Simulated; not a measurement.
# A scaling study of G0W0 on CO2 (Cmce), part 2 of 2

How does the cost of G0W0 grow with the cell? The test case is CO2 (Cmce).

G0W0 on LDA, plane waves, PAW. Known limits of the many-body steps: not at the basis limit; coarse k mesh.

So far. Step 7 (8 threads, 4×4×2 mesh): Against the run with 4×4×2 mesh, 87 empty bands, screening to 60 eV, the gap moves by +0.000 eV. Step 8 (12 atoms (2×1×1 cells), 2×4×2 mesh): The gap on the mesh goes from 6.37 eV to 9.97 eV, a correction of +3.60 eV. Between the two edge states, bare exchange in place of the xc potential would open the gap by 10.32 eV, and correlation takes back 6.72 eV.

## Step 9: 24 atoms (2×2×1 cells), 2×2×2 mesh

input.yaml

```yaml
crystal:
  lattice:
    - [5.27182246, -4.77475624, 0.0]
    - [5.27182246, 4.77475624, 0.0]
    - [0.0, 0.0, 6.58717491]
  atoms:
    - { symbol: C, position: [0.0, 0.0, 0.0] }
    - { symbol: C, position: [0.25, 0.25, 0.5] }
    - { symbol: O, position: [0.4026318962, 0.0973681038, 0.8944082801] }
    - { symbol: O, position: [0.0973681038, 0.4026318962, 0.1055917199] }
    - { symbol: O, position: [0.3473681038, 0.1526318962, 0.3944082801] }
    - { symbol: O, position: [0.1526318962, 0.3473681038, 0.6055917199] }
    - { symbol: C, position: [0.0, 0.5, 0.0] }
    - { symbol: C, position: [0.25, 0.75, 0.5] }
    - { symbol: O, position: [0.4026318962, 0.5973681038, 0.8944082801] }
    - { symbol: O, position: [0.0973681038, 0.9026318962, 0.1055917199] }
    - { symbol: O, position: [0.3473681038, 0.6526318962, 0.3944082801] }
    - { symbol: O, position: [0.1526318962, 0.8473681038, 0.6055917199] }
    - { symbol: C, position: [0.5, 0.0, 0.0] }
    - { symbol: C, position: [0.75, 0.25, 0.5] }
    - { symbol: O, position: [0.9026318962, 0.0973681038, 0.8944082801] }
    - { symbol: O, position: [0.5973681038, 0.4026318962, 0.1055917199] }
    - { symbol: O, position: [0.8473681038, 0.1526318962, 0.3944082801] }
    - { symbol: O, position: [0.6526318962, 0.3473681038, 0.6055917199] }
    - { symbol: C, position: [0.5, 0.5, 0.0] }
    - { symbol: C, position: [0.75, 0.75, 0.5] }
    - { symbol: O, position: [0.9026318962, 0.5973681038, 0.8944082801] }
    - { symbol: O, position: [0.5973681038, 0.9026318962, 0.1055917199] }
    - { symbol: O, position: [0.8473681038, 0.6526318962, 0.3944082801] }
    - { symbol: O, position: [0.6526318962, 0.8473681038, 0.6055917199] }
kpoints:
  mp_grid: { grid: [2, 2, 2] }
hamiltonian:
  xc: lda
scf:
  occupations: { method: fixed }
gw:
  n_empty_bands: 348
  ecut_chi: 60.0
  qp_bands: [v1, c1]
  qp_kpoints: band_edges
  screening: { model: contour_deformation }
```

Launch:

```sh
$ dft run input.yaml --threads 16 --pin off --max-ram 36864MiB --backend cpu --events-out ev --progress --plain --runs-dir out
```

Numbers of over 12 decimals in the logs are rounded to 6 here.

Log:

```text
[...]
Crystal: 24 atoms, lattice volume = 331.620 Å³
Basis set: ecut = 420 eV, 6461 PW (Γ)
Bands: 88, of which v1, the nominal top of the filled ones, is band 64 counted from 1 (63 counted from 0)
Symmetry: 32 space group operations
[...]
k-points: 6 of 8
[...]
3    64     -2.0780   -25.8688     3.5187   -20.6466  0.8234    -3.8033    -3.7815  root
     3    65      5.8693   -10.4696    -2.9975   -16.9468  0.8508     9.4286     9.3490  root
     4    64     -2.0451   -26.0379     3.5350   -20.8013  0.8232    -3.7684    -3.7467  root
     4    65      5.9662    -7.1262    -3.3971   -13.2065  0.8705     8.6939     8.6494  root
     5    64     -2.1641   -25.8207     3.5372   -20.5482  0.8232    -3.9223    -3.8993  root
     5    65      6.1939    -9.7211    -3.2078   -16.3781  0.8529     9.7252     9.6432  root
[key lines of the parts left out:]
SCF converged after 7 iterations
Free energy (F): -10815.918641 eV
Fermi energy:    -1.760226 eV
```

Elapsed: 21 s, on 16 threads of Arm Neoverse V2, shared host; peak memory 3.5 GiB; 4.7 min of CPU time.

This step gave:

| Quantity | Value |
| --- | --- |
| bands summed | 412 |
| RPA ε∞ on this mesh (eigenvalues) | 1.728, 2.015, 2.211 |
| plane waves in the screening matrix | 357 |
| G0W0 gap on the mesh | 9.974 eV |
| k of the valence top | 0, 0, 0 |
| k of the conduction bottom | 0, 0, 0 |
| starting gap on the mesh | 6.375 eV |
| least direct G0W0 gap on the computed points | 9.974 eV |

The gap on the mesh goes from 6.37 eV to 9.97 eV, a correction of +3.60 eV. Between the two edge states, bare exchange in place of the xc potential would open the gap by 10.32 eV, and correlation takes back 6.72 eV.

## Step 10: 48 atoms (2×2×2 cells), 2×2×1 mesh

input.yaml

```yaml
crystal:
  lattice:
    - [5.27182246, -4.77475624, 0.0]
    - [5.27182246, 4.77475624, 0.0]
    - [0.0, 0.0, 13.17434982]
  atoms:
    - { symbol: C, position: [0.0, 0.0, 0.0] }
    - { symbol: C, position: [0.25, 0.25, 0.25] }
    - { symbol: O, position: [0.4026318962, 0.0973681038, 0.44720414] }
    - { symbol: O, position: [0.0973681038, 0.4026318962, 0.05279586] }
    - { symbol: O, position: [0.3473681038, 0.1526318962, 0.19720414] }
    - { symbol: O, position: [0.1526318962, 0.3473681038, 0.30279586] }
    - { symbol: C, position: [0.0, 0.0, 0.5] }
    - { symbol: C, position: [0.25, 0.25, 0.75] }
    - { symbol: O, position: [0.4026318962, 0.0973681038, 0.94720414] }
    - { symbol: O, position: [0.0973681038, 0.4026318962, 0.55279586] }
    - { symbol: O, position: [0.3473681038, 0.1526318962, 0.69720414] }
    - { symbol: O, position: [0.1526318962, 0.3473681038, 0.80279586] }
    - { symbol: C, position: [0.0, 0.5, 0.0] }
    - { symbol: C, position: [0.25, 0.75, 0.25] }
    - { symbol: O, position: [0.4026318962, 0.5973681038, 0.44720414] }
    - { symbol: O, position: [0.0973681038, 0.9026318962, 0.05279586] }
    - { symbol: O, position: [0.3473681038, 0.6526318962, 0.19720414] }
    - { symbol: O, position: [0.1526318962, 0.8473681038, 0.30279586] }
    - { symbol: C, position: [0.0, 0.5, 0.5] }
    - { symbol: C, position: [0.25, 0.75, 0.75] }
    - { symbol: O, position: [0.4026318962, 0.5973681038, 0.94720414] }
    - { symbol: O, position: [0.0973681038, 0.9026318962, 0.55279586] }
    - { symbol: O, position: [0.3473681038, 0.6526318962, 0.69720414] }
    - { symbol: O, position: [0.1526318962, 0.8473681038, 0.80279586] }
    - { symbol: C, position: [0.5, 0.0, 0.0] }
    - { symbol: C, position: [0.75, 0.25, 0.25] }
    - { symbol: O, position: [0.9026318962, 0.0973681038, 0.44720414] }
    - { symbol: O, position: [0.5973681038, 0.4026318962, 0.05279586] }
    - { symbol: O, position: [0.8473681038, 0.1526318962, 0.19720414] }
    - { symbol: O, position: [0.6526318962, 0.3473681038, 0.30279586] }
    - { symbol: C, position: [0.5, 0.0, 0.5] }
    - { symbol: C, position: [0.75, 0.25, 0.75] }
    - { symbol: O, position: [0.9026318962, 0.0973681038, 0.94720414] }
    - { symbol: O, position: [0.5973681038, 0.4026318962, 0.55279586] }
    - { symbol: O, position: [0.8473681038, 0.1526318962, 0.69720414] }
    - { symbol: O, position: [0.6526318962, 0.3473681038, 0.80279586] }
    - { symbol: C, position: [0.5, 0.5, 0.0] }
    - { symbol: C, position: [0.75, 0.75, 0.25] }
    - { symbol: O, position: [0.9026318962, 0.5973681038, 0.44720414] }
    - { symbol: O, position: [0.5973681038, 0.9026318962, 0.05279586] }
    - { symbol: O, position: [0.8473681038, 0.6526318962, 0.19720414] }
    - { symbol: O, position: [0.6526318962, 0.8473681038, 0.30279586] }
    - { symbol: C, position: [0.5, 0.5, 0.5] }
    - { symbol: C, position: [0.75, 0.75, 0.75] }
    - { symbol: O, position: [0.9026318962, 0.5973681038, 0.94720414] }
    - { symbol: O, position: [0.5973681038, 0.9026318962, 0.55279586] }
    - { symbol: O, position: [0.8473681038, 0.6526318962, 0.69720414] }
    - { symbol: O, position: [0.6526318962, 0.8473681038, 0.80279586] }
kpoints:
  mp_grid: { grid: [2, 2, 1] }
hamiltonian:
  xc: lda
scf:
  occupations: { method: fixed }
gw:
  n_empty_bands: 696
  ecut_chi: 60.0
  qp_bands: [v1, c1]
  qp_kpoints: band_edges
  screening: { model: contour_deformation }
```

Log:

```text
[...]
Crystal: 48 atoms, lattice volume = 663.241 Å³
Basis set: ecut = 420 eV, 12955 PW (Γ)
Bands: 176, of which v1, the nominal top of the filled ones, is band 128 counted from 1 (127 counted from 0)
Symmetry: 64 space group operations
[...]
k-points: 3 of 4
[...]
0   128     -1.7602   -26.3096     3.4970   -21.1845  0.8237    -3.4075    -3.3884  root
     0   129      4.6146    -6.4086    -3.2248   -11.6045  0.8822     6.6064     6.5857  root
     1   128     -1.9861   -26.0110     3.5127   -20.8181  0.8235    -3.6872    -3.6663  root
     1   129      5.5672    -6.8950    -3.2749   -12.4474  0.8760     7.8747     7.8447  root
     2   128     -2.0451   -26.0379     3.5350   -20.8013  0.8232    -3.7683    -3.7466  root
     2   129      5.9662    -7.1262    -3.3970   -13.2065  0.8705     8.6940     8.6495  root
[key lines of the parts left out:]
SCF converged after 7 iterations
Free energy (F): -21631.837283 eV
Fermi energy:    -1.760225 eV
```

Run time: 59 s. Hardware: 16 threads; peak memory 7.1 GiB; 13 min of CPU time.

Numbers from this step:

| Quantity | Value |
| --- | --- |
| bands summed | 824 |
| RPA ε∞ on this mesh (eigenvalues) | 1.728, 2.015, 2.211 |
| plane waves in the screening matrix | 717 |
| G0W0 gap on the mesh | 9.974 eV |
| k of the valence top | 0, 0, 0 |
| k of the conduction bottom | 0, 0, 0 |
| starting gap on the mesh | 6.375 eV |
| least direct G0W0 gap on the computed points | 9.974 eV |

The gap on the mesh goes from 6.37 eV to 9.97 eV, a correction of +3.60 eV. Between the two edge states, bare exchange in place of the xc potential would open the gap by 10.32 eV, and correlation takes back 6.72 eV.

## Step 11: 96 atoms (4×2×2 cells), 1×2×1 mesh

input.yaml

```yaml
crystal:
  lattice:
    - [10.54364492, -9.54951248, 0.0]
    - [5.27182246, 4.77475624, 0.0]
    - [0.0, 0.0, 13.17434982]
  atoms:
    - { symbol: C, position: [0.0, 0.0, 0.0] }
    - { symbol: C, position: [0.125, 0.25, 0.25] }
    - { symbol: O, position: [0.2013159481, 0.0973681038, 0.44720414] }
    - { symbol: O, position: [0.0486840519, 0.4026318962, 0.05279586] }
    - { symbol: O, position: [0.1736840519, 0.1526318962, 0.19720414] }
    - { symbol: O, position: [0.0763159481, 0.3473681038, 0.30279586] }
    - { symbol: C, position: [0.0, 0.0, 0.5] }
    - { symbol: C, position: [0.125, 0.25, 0.75] }
    - { symbol: O, position: [0.2013159481, 0.0973681038, 0.94720414] }
    - { symbol: O, position: [0.0486840519, 0.4026318962, 0.55279586] }
    - { symbol: O, position: [0.1736840519, 0.1526318962, 0.69720414] }
    - { symbol: O, position: [0.0763159481, 0.3473681038, 0.80279586] }
    - { symbol: C, position: [0.0, 0.5, 0.0] }
    - { symbol: C, position: [0.125, 0.75, 0.25] }
    - { symbol: O, position: [0.2013159481, 0.5973681038, 0.44720414] }
    - { symbol: O, position: [0.0486840519, 0.9026318962, 0.05279586] }
    - { symbol: O, position: [0.1736840519, 0.6526318962, 0.19720414] }
    - { symbol: O, position: [0.0763159481, 0.8473681038, 0.30279586] }
    - { symbol: C, position: [0.0, 0.5, 0.5] }
    - { symbol: C, position: [0.125, 0.75, 0.75] }
    - { symbol: O, position: [0.2013159481, 0.5973681038, 0.94720414] }
    - { symbol: O, position: [0.0486840519, 0.9026318962, 0.55279586] }
    - { symbol: O, position: [0.1736840519, 0.6526318962, 0.69720414] }
    - { symbol: O, position: [0.0763159481, 0.8473681038, 0.80279586] }
    - { symbol: C, position: [0.25, 0.0, 0.0] }
    - { symbol: C, position: [0.375, 0.25, 0.25] }
    - { symbol: O, position: [0.4513159481, 0.0973681038, 0.44720414] }
    - { symbol: O, position: [0.2986840519, 0.4026318962, 0.05279586] }
    - { symbol: O, position: [0.4236840519, 0.1526318962, 0.19720414] }
    - { symbol: O, position: [0.3263159481, 0.3473681038, 0.30279586] }
[... 60 atom lines left out ...]
    - { symbol: C, position: [0.75, 0.5, 0.5] }
    - { symbol: C, position: [0.875, 0.75, 0.75] }
    - { symbol: O, position: [0.9513159481, 0.5973681038, 0.94720414] }
    - { symbol: O, position: [0.7986840519, 0.9026318962, 0.55279586] }
    - { symbol: O, position: [0.9236840519, 0.6526318962, 0.69720414] }
    - { symbol: O, position: [0.8263159481, 0.8473681038, 0.80279586] }
kpoints:
  mp_grid: { grid: [1, 2, 1] }
hamiltonian:
  xc: lda
scf:
  occupations: { method: fixed }
gw:
  n_empty_bands: 1392
  ecut_chi: 60.0
  qp_bands: [v1, c1]
  qp_kpoints: band_edges
  screening: { model: contour_deformation }
```

Log:

```text
[...]
Crystal: 96 atoms, lattice volume = 1326.481 Å³
Basis set: ecut = 420 eV, 25917 PW (Γ)
Bands: 352, of which v1, the nominal top of the filled ones, is band 256 counted from 1 (255 counted from 0)
Symmetry: 64 space group operations
[...]
k-points: 2
[...]
k-point 1: bands = [... 252 lower, -2.0451, -2.0451, -1.9861, -1.9861, 5.5672, 5.5672, 5.5933, 5.5933, ... 92 higher]
[...]
0   256     -1.7602   -26.3096     3.4968   -21.1845  0.8237    -3.4077    -3.3886  root
     0   257      4.6146    -6.4086    -3.2248   -11.6045  0.8822     6.6064     6.5857  root
     1   256     -1.9861   -26.0110     3.5125   -20.8181  0.8235    -3.6874    -3.6665  root
     1   257      5.5672    -6.8950    -3.2749   -12.4474  0.8760     7.8746     7.8446  root
[key lines of the parts left out:]
SCF converged after 7 iterations
Free energy (F): -43263.674566 eV
Fermi energy:    -1.760222 eV
```

Wall time 5.4 min (16 threads); peak memory 21 GiB.

This step gave:

```
bands summed                                 : 1648
RPA ε∞ on this mesh (eigenvalues)            : 1.728, 2.015, 2.211
plane waves in the screening matrix          : 1423
G0W0 gap on the mesh                         : 9.974 eV
k of the valence top                         : 0, 0, 0
k of the conduction bottom                   : 0, 0, 0
starting gap on the mesh                     : 6.375 eV
least direct G0W0 gap on the computed points : 9.974 eV
```

The gap on the mesh goes from 6.37 eV to 9.97 eV, a correction of +3.60 eV. Between the two edge states, bare exchange in place of the xc potential would open the gap by 10.32 eV, and correlation takes back 6.72 eV.

## Step 12: 192 atoms (4×4×2 cells), 1×1×1 mesh

input.yaml

```yaml
crystal:
  lattice:
    - [10.54364492, -9.54951248, 0.0]
    - [10.54364492, 9.54951248, 0.0]
    - [0.0, 0.0, 13.17434982]
  atoms:
    - { symbol: C, position: [0.0, 0.0, 0.0] }
    - { symbol: C, position: [0.125, 0.125, 0.25] }
    - { symbol: O, position: [0.2013159481, 0.0486840519, 0.44720414] }
    - { symbol: O, position: [0.0486840519, 0.2013159481, 0.05279586] }
    - { symbol: O, position: [0.1736840519, 0.0763159481, 0.19720414] }
    - { symbol: O, position: [0.0763159481, 0.1736840519, 0.30279586] }
    - { symbol: C, position: [0.0, 0.0, 0.5] }
    - { symbol: C, position: [0.125, 0.125, 0.75] }
    - { symbol: O, position: [0.2013159481, 0.0486840519, 0.94720414] }
    - { symbol: O, position: [0.0486840519, 0.2013159481, 0.55279586] }
    - { symbol: O, position: [0.1736840519, 0.0763159481, 0.69720414] }
    - { symbol: O, position: [0.0763159481, 0.1736840519, 0.80279586] }
    - { symbol: C, position: [0.0, 0.25, 0.0] }
    - { symbol: C, position: [0.125, 0.375, 0.25] }
    - { symbol: O, position: [0.2013159481, 0.2986840519, 0.44720414] }
    - { symbol: O, position: [0.0486840519, 0.4513159481, 0.05279586] }
    - { symbol: O, position: [0.1736840519, 0.3263159481, 0.19720414] }
    - { symbol: O, position: [0.0763159481, 0.4236840519, 0.30279586] }
    - { symbol: C, position: [0.0, 0.25, 0.5] }
    - { symbol: C, position: [0.125, 0.375, 0.75] }
    - { symbol: O, position: [0.2013159481, 0.2986840519, 0.94720414] }
    - { symbol: O, position: [0.0486840519, 0.4513159481, 0.55279586] }
    - { symbol: O, position: [0.1736840519, 0.3263159481, 0.69720414] }
    - { symbol: O, position: [0.0763159481, 0.4236840519, 0.80279586] }
    - { symbol: C, position: [0.0, 0.5, 0.0] }
    - { symbol: C, position: [0.125, 0.625, 0.25] }
    - { symbol: O, position: [0.2013159481, 0.5486840519, 0.44720414] }
    - { symbol: O, position: [0.0486840519, 0.7013159481, 0.05279586] }
    - { symbol: O, position: [0.1736840519, 0.5763159481, 0.19720414] }
    - { symbol: O, position: [0.0763159481, 0.6736840519, 0.30279586] }
[... 156 atom lines left out ...]
    - { symbol: C, position: [0.75, 0.75, 0.5] }
    - { symbol: C, position: [0.875, 0.875, 0.75] }
    - { symbol: O, position: [0.9513159481, 0.7986840519, 0.94720414] }
    - { symbol: O, position: [0.7986840519, 0.9513159481, 0.55279586] }
    - { symbol: O, position: [0.9236840519, 0.8263159481, 0.69720414] }
    - { symbol: O, position: [0.8263159481, 0.9236840519, 0.80279586] }
kpoints:
  mp_grid: { grid: [1, 1, 1] }
hamiltonian:
  xc: lda
scf:
  occupations: { method: fixed }
gw:
  n_empty_bands: 2784
  ecut_chi: 60.0
  qp_bands: [v1, c1]
  qp_kpoints: band_edges
  screening: { model: contour_deformation }
```

Log:

```text
[...]
Crystal: 192 atoms, lattice volume = 2652.963 Å³
Basis set: ecut = 420 eV, 51881 PW (Γ)
Bands: 704, of which v1, the nominal top of the filled ones, is band 512 counted from 1 (511 counted from 0)
Symmetry: 256 space group operations
[...]
k-points: 1
[...]
--- Band table (eV) ---
  k-point 0: bands = [... 508 lower, -1.9861, -1.9861, -1.9861, -1.7602, 4.6146, 5.2970, 5.5672, 5.5672, ... 188 higher]
[...]
gw.qp_kpoints: band_edges: 1 of 1 stored k-point solved, in 1 pass; an edge of the gap read off the rows below is read off those points alone
[...]
0   512     -1.7602   -26.3096     3.4970   -21.1845  0.8237    -3.4075    -3.3883  root
     0   513      4.6146    -6.4086    -3.2248   -11.6045  0.8822     6.6064     6.5857  root
[key lines of the parts left out:]
SCF converged after 7 iterations
Free energy (F): -86527.349131 eV
Fermi energy:    -1.760223 eV
```

Elapsed: 15 min, on 16 threads; peak memory 29 GiB.

Numbers from this step:

```yaml
bands_summed: 3296
rpa_eps_infinity_on_this_mesh_eigenvalues: 1.728, 2.015, 2.211
plane_waves_in_the_screening_matrix: 2797
g0w0_gap_on_the_mesh: 9.974 eV
k_of_the_valence_top: 0, 0, 0
k_of_the_conduction_bottom: 0, 0, 0
starting_gap_on_the_mesh: 6.375 eV
least_direct_g0w0_gap_on_the_computed_points: 9.974 eV
```

The gap on the mesh goes from 6.37 eV to 9.97 eV, a correction of +3.60 eV. Between the two edge states, bare exchange in place of the xc potential would open the gap by 10.32 eV, and correlation takes back 6.72 eV.

## Step 13: The runs together

A supercell on the folded mesh samples the same points as the primitive cell, so the gap should stay. Times are wall times on shared hardware, named with each run.

```csv
run,mesh,irreducible k,bands,screening plane waves,threads,gap (eV),time,CPU time,host memory (GiB)
6 atoms (1×1×1 cells),4×4×2,14,103,89,16,9.974,3 s,31 s,0.66
no symmetry,4×4×2,20,103,89,16,9.974,6 s,66 s,1.1
1 thread,4×4×2,14,103,89,1,9.974,21 s,21 s,0.31
2 threads,4×4×2,14,103,89,2,9.974,11 s,22 s,0.32
4 threads,4×4×2,14,103,89,4,9.974,6.4 s,23 s,0.38
8 threads,4×4×2,14,103,89,8,9.974,3.9 s,25 s,0.49
12 atoms (2×1×1 cells),2×4×2,12,206,181,16,9.974,8.6 s,1.9 min,1.7
24 atoms (2×2×1 cells),2×2×2,6,412,357,16,9.974,21 s,4.7 min,3.5
48 atoms (2×2×2 cells),2×2×1,3,824,717,16,9.974,59 s,13 min,7.1
96 atoms (4×2×2 cells),1×2×1,2,1648,1423,16,9.974,5.4 min,68 min,21
192 atoms (4×4×2 cells),1×1×1,1,3296,2797,16,9.974,15 min,3.9 h,29
```

## Step 14: Results

```
6 atoms (1×1×1 cells)   : 3 s, gap 9.97 eV
no symmetry             : 6 s, gap 9.97 eV
1 thread                : 21 s, gap 9.97 eV
2 threads               : 11 s, gap 9.97 eV
4 threads               : 6.4 s, gap 9.97 eV
8 threads               : 3.9 s, gap 9.97 eV
12 atoms (2×1×1 cells)  : 8.6 s, gap 9.97 eV
24 atoms (2×2×1 cells)  : 21 s, gap 9.97 eV
48 atoms (2×2×2 cells)  : 59 s, gap 9.97 eV
96 atoms (4×2×2 cells)  : 5.4 min, gap 9.97 eV
192 atoms (4×4×2 cells) : 15 min, gap 9.97 eV
```

From 6 to 192 atoms the gap stays within 0.001 eV, while the time grows 304-fold. Over the last step it grows as about the power 1.5 of the size; fewer k points offset part of the fourth-power cost of the screening. Without symmetry the mesh holds 20 points in place of 14, the run takes 2.0 times as long and the gap changes by +0.0001 eV. Going from 1 to 16 threads speeds the run 7.1-fold, an efficiency of about 44 %. The host was shared, so single times are good to a factor of about two.

[Paths, hosts, dates, memory and timing lines, banners, echoed tables and standing remarks are left out of the program output.]

[Logs are printed without paths, hosts, clocks, repeated set-up lines and the standing remarks that a program may print on its own settings, such as how far it seeks lower states.]

[Runs of the session that timed out or met a known fault of the program may be left out.]

[Cells called generated may have been cut or substituted from an entry of the Crystallography Open Database or the Materials Project.]

[Hosts, paths, dates, database ids (printed as entryN), source tags and the programs' standing remarks are cut or masked in the printed files.]
